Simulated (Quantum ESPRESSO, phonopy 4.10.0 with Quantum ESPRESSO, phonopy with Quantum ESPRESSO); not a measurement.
# ZrO2 (Cubic zirconia): two roads to the force constants, part 4 of 4

Do displaced supercells give the phonons of ZrO2 (Cubic zirconia) that linear response gives?

Quantum ESPRESSO 7.5; DFT LDA, scalar-relativistic, plane waves, PseudoDojo norm-conserving pseudopotentials.

So far. Step 9 (Zone-centre analysis): The rule moves no optical mode by more than 0.1 cm⁻¹. Step 12 (The LO-TO splitting (1 0 0)): The field moves one mode, from 265 to 667 cm⁻¹; the others stay. The relaxed cell has a = 5.024 Å (conventional setting).

The database entry behind the starting cell differs from later determinations by our own check (about 0.5 % short), so it need not match the best structure at ambient conditions.

## Step 16: Force constants by phonopy (continued)

No LO-TO term; unit eigenvectors of the mass-weighted matrix. Modes at Γ, with each element's share of the kinetic energy:

```tsv
mode	frequency (cm⁻¹)	symmetry	Zr %	O %
1	0.0	T1u	74	26
2	0.0	T1u	74	26
3	0.0	T1u	74	26
4	265.4	T1u	26	74
5	265.4	T1u	26	74
6	265.4	T1u	26	74
7	582.9	T2g	0	100
8	582.9	T2g	0	100
9	582.9	T2g	0	100
```

Frequencies (cm⁻¹) at each irreducible wavevector; negative means imaginary. Frequencies by wavevector:

```tsv
q (fractions)	star	mode 1	mode 2	mode 3	mode 4	mode 5	mode 6	mode 7	mode 8	mode 9
0 0 0	1	0	0	0	265.4	265.4	265.4	582.9	582.9	582.9
-0.5 0 0	4	127.7	127.7	268.6	410.1	410.1	517.1	517.6	517.6	596
-0.5 -0.5 0	3	-190.3	140	140	321.1	321.1	360.3	564.6	564.6	694.6
```

Phonopy, LO-TO term from ph.x's tensors. The phonon branches at the labelled points (cm⁻¹):

```tsv
point	branch 1	branch 2	branch 3	branch 4	branch 5	branch 6	branch 7	branch 8	branch 9
Γ	0	0	0	265	265	583	583	583	667
halfway	105	105	262	299	299	401	580	580	682
X	-190	140	140	321	321	360	565	565	695
halfway	-154	141	162	327	329	352	561	568	686
U	89	143	206	304	353	366	547	579	664
jump to K	89	143	206	304	353	366	547	579	664
halfway	133	135	224	287	415	494	500	594	633
Γ	0	0	0	265	265	583	583	583	667
halfway	113	113	191	348	348	546	546	550	633
L	128	128	269	410	410	517	518	518	596
halfway	138	206	262	313	323	456	504	610	617
W	144	197	208	263	263	474	474	632	635
halfway	-110	142	182	294	330	380	542	586	677
X	-190	140	140	321	321	360	565	565	695
```

The phonon branches as a text plot (rows in cm⁻¹):

```
    676 |*****************          *****                    ****
    639 |                 **** *****     *****         ******
    602 |                 **********          *********     **
    566 |*****************         **********      **         ***
    529 |   *             ***    **         *********       **
    492 |    *               ****                 ** *******
    455 |     *               **                    ****** *
    418 |      *            **  *               ****        *
    381 |                 ***    *           ***   **        **
    344 |       * ********        *        **        *        ***
    307 |     ************         *      *           *     *****
    271 |***** * *        *** ************      **************
    234 |     *           *******             **       *** **
    197 |    *           *  ***  *          **       **  **  *
    160 |   *     *   **********  *        *        *  *********
    123 |      **********      *****      * ***********     *  **
     86 |  * **                   ***   ****
     49 | ***            *          *** *
     12 |**                          ***
    -24 |
    -61 |                                                    *
    -98 |          *
   -135 |               *                                     *
   -172 |           ****                                       **
         Γ           X  U|K            Γ         L        W     X
```

The phonon density of states has structure finer than the step of the table below, so its rows give means over 50 cm⁻¹, whole bins alone (the curve runs from -194 to 725 cm⁻¹). Peaks (cm⁻¹: height): O 314.7: 0.0159, 580.7: 0.0290; Zr 135.4: 0.0424, 262.7: 0.0148.

Phonopy on the run's constants, 19x19x19 mesh, Gaussian sigma 6.6 cm-1. The phonon density of states by wavenumber; means over each step; values in 1/cm⁻¹/cell:

```tsv
wavenumber (cm⁻¹)	O	Zr
-150	3.7e-4	0
-100	4.8e-4	0
-50	2.1e-4	0
0	3.4e-5	1.7e-5
50	4.4e-4	6.1e-4
100	0.00119	0.00801
150	0.00172	0.0225
200	0.00272	0.00809
250	0.00554	0.0105
300	0.0138	0.00651
350	0.0118	0.00191
400	0.0110	2.9e-4
450	0.00877	1.9e-4
500	0.0105	5.7e-5
550	0.0162	5.9e-5
600	0.0208	3.0e-4
650	0.0122	8.8e-4
700	0.00234	1.0e-4
```

The path and the densities of states were interpolated afterwards from the same force constants, with ph.x's ε∞ and Born charges for the LO-TO term.

## Step 17: Side by side: QE ph.x and QE displaced cells

Worked out from the results:

| Property | Result |
| --- | --- |
| root-mean-square difference | 0.19 cm⁻¹ |
| largest difference | 0.38 cm⁻¹ |
| root-mean-square difference on the path | 0.2 cm⁻¹ |
| largest difference on the path | 1.1 cm⁻¹ |

The 12 of 24 modes that differ most. Frequencies side by side:

```tsv
q (reciprocal lattice)	mode	QE ph.x (cm⁻¹)	QE displaced cells (cm⁻¹)
0 0 0	4	265	265.4
0 0 0	5	265	265.4
0 0 0	6	265	265.4
0 0 -0.5	1	127.5	127.7
0 0 -0.5	2	127.5	127.7
0 0 -0.5	3	268.4	268.6
0 0 -0.5	4	409.9	410.1
0 0 -0.5	5	409.9	410.1
0 -0.5 -0.5	1	-190.5	-190.3
0 -0.5 -0.5	2	139.8	140
0 -0.5 -0.5	3	139.8	140
0 -0.5 -0.5	4	321	321.1
```

The two runs side by side. Further quantities:

```tsv
quantity	QE ph.x	QE displaced cells
CPU time (s, shared host)	950	2300
```

The interpolated bands of the two lie on top of each other.

At the solved wavevectors the largest difference (acoustic modes at Γ apart) is 0.05 % of the highest mode.

## Step 18: What came out

| Item | Value |
| --- | --- |
| space group after relaxation | Fm-3m |
| volume per atom | 10.6 Å³ |
| gap on the k-mesh | 3.36 eV |
| highest optical zone-centre mode (no LO-TO term) | 582.8 cm⁻¹ |
| lowest optical zone-centre mode | 265.0 cm⁻¹ |
| highest mode moved by the LO-TO term | 666.7 cm⁻¹ |
| mean high-frequency dielectric constant | 5.77 |
| largest Born charge in size (third of the trace) | 5.74 e |
| mean static dielectric constant | 36.5 |
| q mesh | 2×2×2 |
| lowest mode on the q mesh (acoustic ones at the zone centre apart) | -190.5 cm⁻¹ |
| imaginary modes on the q mesh | yes |

What this shows: QE ph.x and QE displaced cells agree to 0.38 cm⁻¹ (0.05 % of the highest mode compared) on all solved modes but the acoustic ones at Γ, without the LO-TO term. ZrO2 (Cubic zirconia) is unstable: a mode solved on the 2×2×2 mesh is imaginary, 191i cm⁻¹; its spectrum reaches 695 cm⁻¹. At the LDA level the optical modes of ZrO2 (Cubic zirconia) at the zone centre (no LO-TO term) run from 265 to 583 cm⁻¹. Along the directions run, the highest mode that the macroscopic field moves lies at 667 cm⁻¹. Lattice motion raises the mean dielectric constant from 5.770 to 36.53. The Born charge of Zr is 5.742 e against a formal charge of +4: displacements drive charge along the bonds, a mark of mixed ionic and covalent bonding and of large LO-TO splittings. The most unstable solved mode lies at q = (0, -0.5, -0.5), on the zone boundary, so the distortion that it points to doubles the cell. Of the 6 optical modes, 3 are infrared active alone and 3 are Raman active alone; inversion symmetry keeps the two sets apart. QE ph.x took 2.4 times less CPU time on a shared host, ground state included. These are harmonic frequencies at zero temperature: anharmonic shifts and linewidths and thermal expansion are left out. The q mesh stands for a supercell only 7.1 Å across, so branches between the solved wavevectors are rough.

Source: calculation with phonopy 4.10.0 with Quantum ESPRESSO.

Wall times in the study that this comes from, which may hold more runs than are used here (LDA, ZrO2), on shared hosts:

| program | run | atoms | k-mesh | cutoff | q-mesh | supercell | hardware | runs | wall time |
| --- | --- | --- | --- | --- | --- | --- | --- | --- | --- |
| Quantum ESPRESSO's pw.x | SCF | 3 | 6×6×6 | 84 Ry | – | – | 4 MPI ranks of AMD EPYC 9R45 (Zen 5) | 1 | 2.4 s |
| Quantum ESPRESSO's pw.x | cell relaxation | 3 | 8×8×8 | 101 Ry | – | – | 4 MPI ranks of AMD EPYC 9R45 (Zen 5) | 1 | 24 s |
| Quantum ESPRESSO's pw.x | SCF | 3 | 8×8×8 | 84 Ry | – | – | 4 MPI ranks of AMD EPYC 9R45 (Zen 5) | 1 | 4.4 s |
| Quantum ESPRESSO's ph.x | phonons by linear response | 3 | 8×8×8 | 84 Ry | 2×2×2 | – | 4 MPI ranks of AMD EPYC 9R45 (Zen 5) | 1 | 3.9 min |
| Quantum ESPRESSO's q2r.x | real-space force constants | 3 | 8×8×8 | 84 Ry | 2×2×2 | – | 1 thread of AMD EPYC 9R45 (Zen 5) | 1 | 0.62 s |
| Quantum ESPRESSO's matdyn.x | phonon dispersion | 3 | 8×8×8 | 84 Ry | 2×2×2 | – | 1 thread of AMD EPYC 9R45 (Zen 5) | 2 | 0.61 to 0.62 s each |
| Quantum ESPRESSO's matdyn.x | phonon density of states | 3 | 8×8×8 | 84 Ry | 2×2×2 | – | 1 thread of AMD EPYC 9R45 (Zen 5) | 1 | 13 s |
| Quantum ESPRESSO's dynmat.x | zone-centre modes, IR and Raman | 3 | 8×8×8 | 84 Ry | – | – | 1 thread of AMD EPYC 9R45 (Zen 5) | 3 | 0.58 to 0.61 s each |
| Quantum ESPRESSO's pw.x | SCF | 24 in the unit cell | 4×4×4 | 84 Ry | – | 2×2×2 | 1 thread of AMD EPYC 9R45 (Zen 5) | 2 | 17 to 21 min each |

Each time is that of one step. Some steps read the files of earlier runs, which need not all be listed here.

[Host names and launcher messages were left out of these logs when they were recorded.]

[Logs are printed without paths, hosts, clocks, repeated set-up lines and the standing remarks that a program may print on its own settings, such as how far it seeks lower states.]

[Hosts, paths, dates, database ids (printed as entryN), source tags and the programs' standing remarks are cut or masked in the printed files.]
